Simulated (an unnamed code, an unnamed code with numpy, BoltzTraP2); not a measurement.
# WS2 (Tungstenite): |S| of holes against n = N_ionised, fitted and tested on a withheld row

The database entry behind the starting cell differs from later determinations by our own check (an axis about 1.4 % long against later determinations), so it need not match the best structure at ambient conditions.

System: WS2 (Tungstenite), 2 W and 4 S in the cell, space group P6_3/mmc. Cell as run: a = 3.180, b = 3.180, c = 12.500 Å, angles 90.0, 90.0, 120.0°, 6 atoms. From the study “WS2 (Tungstenite): polar coupling, polarons and model mobilities”.

Method: DFT PBEsol, scalar-relativistic, plane waves, PAW (unnamed code). Settings shared by all rows: cutoff 420 eV. Two models stand side by side: the polaron model dresses the carrier and counts polar modes alone, while the relaxation-time model keeps the bare mass and adds acoustic and impurity scattering, so their mobilities need not agree. Hellwarth's formula also reads low where kT is well under the phonon energy, by about 3kT/2ħω. These are closed-form models on parabolic, isotropic bands, good for trends. They leave out intervalley, optical deformation and piezoelectric scattering, so where polar coupling is weak the mobilities can be several times too high, for holes up to ten times.

Parabolic valleys; elastic rates added, polar scattering with in-scattering (Rode's ladder).

The table, with one value held back:

```tsv
n = N_ionised (cm⁻³)	|S| of holes (μV/K)
1.000e15	999
1.000e16	811
1.000e17	640
1.000e18	?
1.000e19	300
1.000e20	119
```

**Question.** Choose a law, fit it, and give the withheld |S| of holes (n = N_ionised = 1.000e18 cm⁻³).

**Law.** For a non-degenerate semiconductor the Seebeck coefficient moves by (k/e) ln 10 = 198 μV/K for each decade of carriers, a straight line in log10 n. Only rows with |S| over 200 μV/K (a picked bound, near the onset of degeneracy) and past any maximum of |S| are used. In symbols, S = c0 + c1 log10 n, with |S| of holes in μV/K.

**Fit.** Least squares on 4 rows: the means are 16.75 for log10 n and 687.5 for the value; the sums about the means are Sxx = 8.75 and Sxy = -1521.5. So c1 = Sxy/Sxx = -173.89 and c0 = 687.5 − c1 × 16.75 = 3600.09.

```tsv
n = N_ionised (cm⁻³)	log10 n	computed	fit	computed − fit
1.000e15	15	999	991.7	7.3
1.000e16	16	811	817.9	-6.9
1.000e17	17	640	644.0	-4.0
1.000e19	19	300	296.2	3.8
```

The slope is -174 μV/K a decade, 88 % of the non-degenerate 198.

**Prediction.** At n = N_ionised = 1.000e18 cm⁻³, log10 n = 18, so the law predicts 470.1 μV/K. The computed value is 480 μV/K, 9.9 above the prediction (2.1 % of it). The row lies between fitted rows, so this is an interpolation. The miss is 1.7 times the rms residual of the fit, 5.7.

Wall times in the study that this comes from, which may hold more runs than are used here (PBEsol, WS2, 6 atoms), all on 4 threads of AMD EPYC 9R45 (Zen 5), shared host:

| program | run | k-mesh | cutoff | dense mesh | runs | wall time |
| --- | --- | --- | --- | --- | --- | --- |
| unnamed code | SCF | 6×6×2 | 420 eV | – | 1 | 5.8 s |
| unnamed code | relaxation of atoms | 12×12×4 | 420 eV | – | 1 | 3.8 s |
| unnamed code | SCF, dense-mesh levels and bands, from a saved state | 12×12×4 | 420 eV | 18×18×4 | 1 | 3.1 s |
| unnamed code | SCF and states at listed k-points, from a saved state | 12×12×4 | 420 eV | – | 3 | 1.4 to 3.5 s each |
| BoltzTraP2 | BoltzTraP2 interpolation and integration | – | – | 18×18×4 | 1 | 3.5 s |
| unnamed code | relaxation of atoms and states at listed k-points | 9×9×2 | 420 eV | – | 6 | 2.3 to 4.1 s each |
| unnamed code | SCF | 9×9×2 | 420 eV | – | 1 | 0.65 s |
| unnamed code | relaxation of atoms | 9×9×2 | 420 eV | – | 1 | 2.8 s |
| unnamed code | DFPT phonons | 12×12×4 | 420 eV | – | 1 | 75 s |

Each time is that of one step. Some steps read the files of earlier runs, which need not all be listed here.

[Launcher and loader lines and one remark on files are left out of these logs.]

[Logs are printed without paths, hosts, clocks, repeated set-up lines and the standing remarks that a program may print on its own settings, such as how far it seeks lower states.]

[Hosts, paths, dates, database ids (printed as entryN), source tags and the programs' standing remarks are cut or masked in the printed files.]
